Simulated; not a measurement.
**The vacancy V_Al in Al2O3 (R-3c) at charge −3**

Aim: the structure, spin and electronic states of V_Al in Al2O3 (R-3c) with charge −3. The model is a cell of 80 host atoms with 1 Al taken out.

Calculated with an electronic-structure code; plane-wave PAW DFT, PBEsol and r2SCAN; relaxation and single points of a defect supercell at fixed charge in a uniform background.

Report form: the programs' logs are mostly left out.

## (1) The structure

The cell holds 79 atoms: 31 Al and 48 O. Its edges and angles: a = 10.280 Å, b = 10.280 Å, c = 10.280 Å, α = 55.3°, β = 55.3°, γ = 55.3°. It derives from Al2O3 (space group R-3c). Nearest the centre at fractional (0.426, 0.426, 0.426): O25 at 1.86 Å, O19 at 1.86 Å, O48 at 1.86 Å, O17 at 1.97 Å, O24 at 1.97 Å, O46 at 1.97 Å, Al1 at 2.66 Å, Al32 at 2.80 Å. The cell carries charge −3.

As a file:

Known beforehand: the electronic dielectric constant, (3.30, 3.30, 3.26), and the static one, (9.72, 9.72, 11.81), from a response run on this crystal (DFPT, PBEsol) at that run's own cell.

The cell's shortest repeat is 9.5 Å.

## (2) Geometry, PBEsol

Each atom starts 0.05 Å or so off its site in a random direction: a symmetric start keeps its symmetry, and would miss off-centre moves and Jahn–Teller distortions. Forces are taken at one point at (¼, ¼, ¼). The cell holds 3 electrons more than the neutral one, with a uniform background that keeps it neutral on the whole.

The input, qm3.relax/input.yaml:

```yaml
crystal:
  lattice:
    - [2.38693371, 1.37809682, 4.33826903]
    - [-2.38693371, 1.37809682, 4.33826903]
    - [0.0, -2.75619364, 4.33826903]
  atoms:
    - { symbol: Al, position: [0.64792089, 0.64792089, 0.64792089] }
    - { symbol: Al, position: [0.85207911, 0.85207911, 0.85207911] }
    - { symbol: Al, position: [0.14792089, 0.14792089, 0.14792089] }
    - { symbol: Al, position: [0.35207911, 0.35207911, 0.35207911] }
    - { symbol: O, position: [0.44414023, 0.05585977, 0.75] }
    - { symbol: O, position: [0.94414023, 0.25, 0.55585977] }
    - { symbol: O, position: [0.05585977, 0.75, 0.44414023] }
    - { symbol: O, position: [0.75, 0.44414023, 0.05585977] }
    - { symbol: O, position: [0.25, 0.55585977, 0.94414023] }
    - { symbol: O, position: [0.55585977, 0.94414023, 0.25] }
  supercell: [2, 2, 2]
  defects: [{ vacancy: 1 }]
total_charge: -3
basis:
  ecutwfc: 420
  xc_grid: 2
hamiltonian:
  xc: pbesol
kpoints:
  mp_grid: { grid: [1, 1, 1], shift: [0.25, 0.25, 0.25] }
scf:
  occupations: { method: fixed }
  max_iter: 60
output:
  forces: true
  charged_corrections: { epsilon: [3.3, 3.3, 3.26], static_epsilon: [9.72, 9.72, 11.81] }
relax:
  f_tol: 0.02
  max_steps: 80
  random_displacement: { amplitude: 0.05, seed: 9086 }
checkpoint:
  write: "../qm3.relax.run"
  compress: false
  write_wavefunctions: true
  write_every: 100000
```

Run with:

```
$ dft run input.yaml --threads 8 --pin off --max-ram 22609MiB --backend cpu --events-out ev --progress --plain --runs-dir out
```

It took 25 s on 8 threads of Arm Neoverse V2, shared host; peak memory 1.4 GiB.

Relaxation path:

| step | energy less that of the first step (eV) | largest force component (eV/Å) |
| --- | --- | --- |
| 1 | 0.0000 | 4.4877 |
| 2 | -3.7580 | 3.0313 |
| 3 | -5.4308 | 0.4242 |
| 4 | -5.5051 | 0.0220 |
| 5 | -5.5053 | 0.0020 |

The atoms that moved most (Å, from the sites as typed, ahead of the random displacement, the mean shift of all atoms taken out):

| atom | dx | dy | dz | length |
| --- | --- | --- | --- | --- |
| Al1 | 0.000 | 0.000 | 0.214 | 0.214 |
| Al62 | -0.003 | -0.176 | 0.028 | 0.178 |
| Al52 | -0.150 | 0.091 | 0.028 | 0.178 |
| Al32 | 0.154 | 0.085 | 0.028 | 0.178 |
| O46 | 0.055 | 0.073 | -0.118 | 0.149 |
| O17 | 0.036 | -0.085 | -0.118 | 0.149 |
| O24 | -0.091 | 0.012 | -0.118 | 0.149 |
| O19 | -0.092 | -0.103 | 0.054 | 0.148 |

The largest force component ends at 0.0020 eV/Å, within the tolerance of 0.02 eV/Å. The energy fell by 5.51 eV, counted from the randomly displaced start.

Neighbours of the ideal centre at the end:

```
atom  distance (Å)
 O25         2.004
 O19         2.005
 O48         2.012
 O24         2.117
 O46         2.123
 O17         2.124
 Al1         2.443
Al32         2.617
Al62         2.620
Al52         2.627
```

## (3) Levels and charges at this geometry

The relaxed structure is kept and the sampling changed to a 2×2×2 shifted mesh. This run also reports how far each state near the gap is spread.

The sampling is now a 2×2×2 shifted mesh.

The input, qm3.point/input.yaml:

```yaml
crystal:
  checkpoint: "../qm3.relax.run"
  host: checkpoint
total_charge: -3
basis:
  ecutwfc: 420
  xc_grid: 2
hamiltonian:
  xc: pbesol
kpoints:
  mp_grid: { grid: [2, 2, 2], shift: [0.5, 0.5, 0.5] }
scf:
  occupations: { method: fermi_dirac, width: 0.01 }
  max_iter: 60
output:
  forces: true
  eigenvalues: true
  charged_corrections:
    epsilon: [3.3, 3.3, 3.26]
    static_epsilon: [9.72, 9.72, 11.81]
    defect_position: [0.426048, 0.426048, 0.426048]
  eigenstates: { localisation: true }
  populations: true
  band_densities: [{ bands: [v1, v1] }, { bands: [c1, c1] }]
  write_density: true
  write_potential: true
  volumetric_format: npy
checkpoint:
  read: "../qm3.relax.run"
  write: "../qm3.point.run"
  compress: false
  write_wavefunctions: false
  write_every: 100000
```

The job ended after 39 s (8 threads; peak memory 3.6 GiB; 5 min of CPU time).

Under PBEsol at a 2×2×2 shifted mesh the largest force component on this structure is 0.01 eV/Å.

States next to the filling edge at the first k-point, on the run's own zero (eigenstates.tsv). The participation number counts the atoms that a state is spread over, of 79; bands count from 0.

```csv
spin,band,energy (eV),occupation,participation,largest share on,share
both,186,7.374,2.00,12.6,O19,0.15
both,187,7.672,2.00,8.3,O24,0.22
both,188,7.673,2.00,7.0,O46,0.23
both,189,7.699,2.00,11.5,O17,0.15
both,190,8.060,2.00,6.1,O25,0.23
both,191,8.084,2.00,7.0,O48,0.21
both,192,13.632,0.00,77.2,O35,0.02
both,193,15.107,0.00,76.9,O14,0.02
both,194,16.069,0.00,64.2,Al11,0.02
both,195,16.271,0.00,68.9,Al32,0.03
both,196,16.315,0.00,54.5,O15,0.03
```

Under PBEsol at the first k-point of a 2×2×2 shifted mesh, the highest filled state is spread over 7 of 79 atoms, and the lowest empty one, 5.55 eV above it, is spread over 77 of 79 atoms.

Löwdin populations of the atoms near the centre, and their excess over far atoms of the same element, which can also hold differences between inequivalent host sites (the log counts sites from 0):

| atom | distance from the centre (Å) | electrons | excess |
| --- | --- | --- | --- |
| O25 | 2.00 | 6.840 | 0.049 |
| O19 | 2.01 | 6.840 | 0.049 |
| O48 | 2.01 | 6.840 | 0.049 |
| O24 | 2.12 | 6.837 | 0.046 |
| O46 | 2.12 | 6.837 | 0.046 |
| O17 | 2.12 | 6.837 | 0.046 |
| Al1 | 2.44 | 1.755 | -0.005 |
| Al32 | 2.62 | 1.742 | -0.018 |

Smooth density of the highest filled band in the bc plane at fractional x = 0.426, through the centre, with atoms of O and Al within 0.45 Å of it.

Values in Å⁻³, 13 rows by 16 columns, each cell a mean:
```
0.00 0.00 0.00 0.00 0.00 0.00 0.00 0.00 0.00 0.00 0.00 0.00 0.00 0.00 0.00 0.00
0.00 0.00 0.00 0.00 0.00 0.00 0.00 0.00 0.00 0.00 0.00 0.00 0.00 0.00 0.00 0.00
0.00 0.00 0.00 0.00 0.00 0.00 0.00 0.00 0.00 0.00 0.00 0.00 0.00 0.00 0.00 0.00
0.00 0.00 0.00 0.00 0.00 0.00 0.00 0.00 0.00 0.00 0.00 0.00 0.00 0.00 0.00 0.00
0.00 0.00 0.00 0.00 0.00 0.00 0.00 0.00 0.00 0.00 0.00 0.00 0.00 0.00 0.00 0.00
0.00 0.00 0.00 0.00 0.00 0.00 0.01 0.01 0.00 0.00 0.00 0.00 0.00 0.00 0.00 0.00
0.00 0.00 0.01 0.01 0.00 0.00 0.00 0.00 0.00 0.00 0.00 0.01 0.00 0.00 0.00 0.00
0.00 0.00 0.00 0.00 0.00 0.00 0.00 0.00 0.01 0.02 0.01 0.00 0.00 0.00 0.00 0.00
0.00 0.00 0.00 0.00 0.00 0.00 0.00 0.00 0.01 0.11 0.12 0.00 0.00 0.00 0.00 0.00
0.00 0.00 0.00 0.00 0.00 0.00 0.00 0.00 0.00 0.02 0.04 0.07 0.02 0.00 0.00 0.00
0.00 0.00 0.00 0.00 0.00 0.00 0.00 0.00 0.00 0.00 0.01 0.04 0.03 0.00 0.00 0.00
0.00 0.00 0.00 0.00 0.00 0.00 0.00 0.00 0.00 0.00 0.00 0.00 0.00 0.00 0.00 0.00
0.00 0.00 0.00 0.00 0.00 0.00 0.00 0.00 0.00 0.00 0.00 0.00 0.00 0.00 0.00 0.00
```
Columns run along b (10.3 Å), rows up along c (10.3 Å). Atoms in or near the plane, at fractional coordinates: O at (0.12, 0.28), O at (0.22, 0.03), Al at (0.43, 0.93), O at (0.12, 0.78), O at (0.21, 0.53), Al at (0.93, 0.42), O at (0.64, 0.26), O at (0.72, 0.03), Al at (0.92, 0.92), O at (0.62, 0.78), O at (0.72, 0.53).

Smooth density of the lowest empty band in the bc plane at fractional x = 0.426, through the centre, with atoms of O and Al within 0.45 Å of it.

Values in units of 1e-2 Å⁻³, 13 rows by 16 columns, each cell a mean:
```
0.4 0.2 0.1 0.4 0.2 0.3 0.2 0.4 0.4 0.2 0.1 0.5 0.2 0.2 0.2 0.4
0.2 0.2 0.2 0.2 0.2 0.2 0.3 0.3 0.2 0.2 0.2 0.3 0.2 0.2 0.3 0.3
0.3 0.5 1.5 0.2 0.3 0.2 0.1 0.2 0.3 0.4 1.6 0.3 0.4 0.2 0.1 0.2
0.2 0.2 0.2 0.1 0.2 0.3 0.1 0.1 0.3 0.3 0.3 0.1 0.3 0.4 0.1 0.0
0.1 0.2 0.1 0.1 0.1 0.2 0.1 0.1 0.2 0.3 0.2 0.2 0.3 0.3 0.2 0.1
0.2 0.1 0.3 0.1 0.1 0.1 0.1 0.1 0.2 0.1 0.3 0.4 0.2 0.4 0.3 0.2
0.4 0.1 0.2 0.4 0.0 0.0 0.0 0.0 0.1 0.1 0.2 1.1 0.2 0.3 0.3 0.5
0.3 0.1 0.1 0.1 0.1 0.0 0.0 0.0 0.0 0.0 0.1 0.1 0.1 0.2 0.3 0.2
0.2 0.4 0.6 0.1 0.2 0.1 0.0 0.1 0.0 0.1 0.2 0.1 0.3 0.2 0.2 0.2
0.2 0.2 0.8 0.2 0.2 0.1 0.1 0.0 0.1 0.1 0.5 0.4 0.1 0.2 0.1 0.1
0.2 0.3 0.2 0.1 0.2 0.2 0.1 0.1 0.2 0.3 0.1 0.1 0.1 0.2 0.2 0.1
0.3 0.2 0.1 0.2 0.3 0.3 0.2 0.1 0.2 0.2 0.1 0.1 0.2 0.2 0.2 0.2
0.4 0.2 0.5 1.0 0.2 0.4 0.4 0.3 0.3 0.2 0.4 0.9 0.2 0.4 0.3 0.3
```
Columns run along b (10.3 Å), rows up along c (10.3 Å). Atoms in or near the plane, at fractional coordinates: O at (0.12, 0.28), O at (0.22, 0.03), Al at (0.43, 0.93), O at (0.12, 0.78), O at (0.21, 0.53), Al at (0.93, 0.42), O at (0.64, 0.26), O at (0.72, 0.03), Al at (0.92, 0.92), O at (0.62, 0.78), O at (0.72, 0.53).

Valence density in the bc plane at fractional x = 0.426, through the centre, with atoms of O and Al within 0.45 Å of it. It is the smooth field of the valence electrons, not physical close to the nuclei.

Ten even steps from '0' (0.0 e/Å³) to '9' (4.4 e/Å³), each cell a mean:
```
00000254200000000001453100000
00000011100000000000111100000
01110000000000001110000000000
01354100000000002442000000000
00379510001110001497310001100
00137621001111000157410001110
00001210000011000012210000110
00000000000000000000000000000
00000000000000000000000000000
00012100000000000011100000000
00014520000000000025520000000
00013762000000000015962000000
00001342000000000001453100000
00000011000000000000111100000
01110000000000000000000000000
01343100000000000232100000000
00379410001000000267310001100
00137620001110000147520001110
00001210000110000012321000110
00000000000000000000000000000
00000000000000000000000000000
00011100000000000011100000000
00013531000000000025520000000
00002784100000000015962000000
```
Columns run along b (10.3 Å), rows up along c (10.3 Å). Atoms in or near the plane, at fractional coordinates: O at (0.12, 0.28), O at (0.22, 0.03), Al at (0.43, 0.93), O at (0.12, 0.78), O at (0.21, 0.53), Al at (0.93, 0.42), O at (0.64, 0.26), O at (0.72, 0.03), Al at (0.92, 0.92), O at (0.62, 0.78), O at (0.72, 0.53).

## (4) Single point on the relaxed structure, r2SCAN

r2SCAN on the same structure is run to see how far the result rests on the functional, though not on the errors that semilocal functionals share; the sampling changes too, to one point at (¼, ¼, ¼), so differences hold both changes. This run also reports how far each state near the gap is spread.

The sampling is now one point at (¼, ¼, ¼).

The input, qm3.r2scan/input.yaml:

```yaml
crystal:
  checkpoint: "../qm3.relax.run"
  host: checkpoint
total_charge: -3
basis:
  ecutwfc: 500
  xc_grid: 2
hamiltonian:
  xc: r2scan
kpoints:
  mp_grid: { grid: [1, 1, 1], shift: [0.25, 0.25, 0.25] }
scf:
  occupations: { method: fermi_dirac, width: 0.01 }
  max_iter: 60
output:
  forces: true
  eigenvalues: true
  charged_corrections:
    epsilon: [3.3, 3.3, 3.26]
    static_epsilon: [9.72, 9.72, 11.81]
    defect_position: [0.426048, 0.426048, 0.426048]
  eigenstates: { localisation: true }
  populations: true
checkpoint:
  write: "../qm3.r2scan.run"
  compress: false
  write_wavefunctions: false
  write_every: 100000
```

The job ended after 23 s (8 threads; peak memory 1.8 GiB; 2.1 min of CPU time).

Under r2SCAN at one point at (¼, ¼, ¼) the largest force component on this structure is 0.14 eV/Å, so it isn't at rest in these settings.

Under r2SCAN at one point at (¼, ¼, ¼), the highest filled state is spread over 7 of 79 atoms, and the lowest empty one, 6.51 eV above it, is spread over 77 of 79 atoms.

From the caveats of place-levels on the PBEsol run of this state at a 2×2×2 shifted mesh, each cut to its opening words:

- charge −3: it parts from the run at its places by a charge that spreads by about 2.3 Å along one vector (1.4 Å or more is wide), by its potential at epsilon [3.3, 3.3, [...]

## (5) Outcome

```yaml
charge: −3
total_moment: none, the run has no spin polarisation
energy_gained_in_the_first_finished_relaxation_of_this_state_as_set_up: 5.51 eV, from the randomly displaced start
largest_displacement_from_the_ideal_sites_pbesol: 0.21 Å
atoms_nearest_to_the_centre_pbesol: O 2.00, O 2.01, O 2.01, O 2.12, O 2.12, O 2.12 Å
highest_filled_state_at_the_first_k_point_pbesol_2x2x2_shifted_mesh: spread over 7 of 79 atoms
lowest_empty_state_at_the_first_k_point_pbesol_2x2x2_shifted_mesh: 5.55 eV above it, spread over 77 of 79 atoms
highest_filled_state_at_the_first_k_point_r2scan_one_point_at: spread over 7 of 79 atoms
lowest_empty_state_at_the_first_k_point_r2scan_one_point_at: 6.51 eV above it, spread over 77 of 79 atoms
```

At charge −3 the cell relaxes by 5.51 eV from its start (a figure that depends in part on that start) in its first finished relaxation; after the last one (PBEsol) atoms stand up to 0.21 Å from the ideal sites; at the first k-point (PBEsol, 2×2×2 shifted mesh) the highest filled state is spread over 7 of 79 atoms and the lowest empty one lies 5.55 eV above it. place-levels (PBEsol) holds charge −3 at 0 μB, and puts (−2/−3) at 1.79 eV above the valence top, with a gap of 6.03 eV. The energy fell by 5.505 eV from the randomly displaced start; against the sites as typed, Al1 ends farthest off, by 0.21 Å, once the mean shift is taken out. Against a neutral run at the same places, place-levels reads the difference in charge as wide (2.32 Å where it is widest against the cell, wide from 1.36 Å); the carrier so read can be that of either run. Limits (PBEsol results): PBEsol makes the gap too small and tends to spread out bound carriers.

[Logs are printed without paths, hosts, clocks, repeated set-up lines and the standing remarks that a program may print on its own settings, such as how far it seeks lower states.]

[Hosts, paths, dates, database ids (printed as entryN), source tags and the programs' standing remarks are cut or masked in the printed files.]

[A defect's name tells the site on which it was built; relaxed atoms can leave that site.]

[For some hosts the program warned that the k-mesh of the response run may be too coarse for force constants and the static dielectric constant; such warnings are not shown here.]
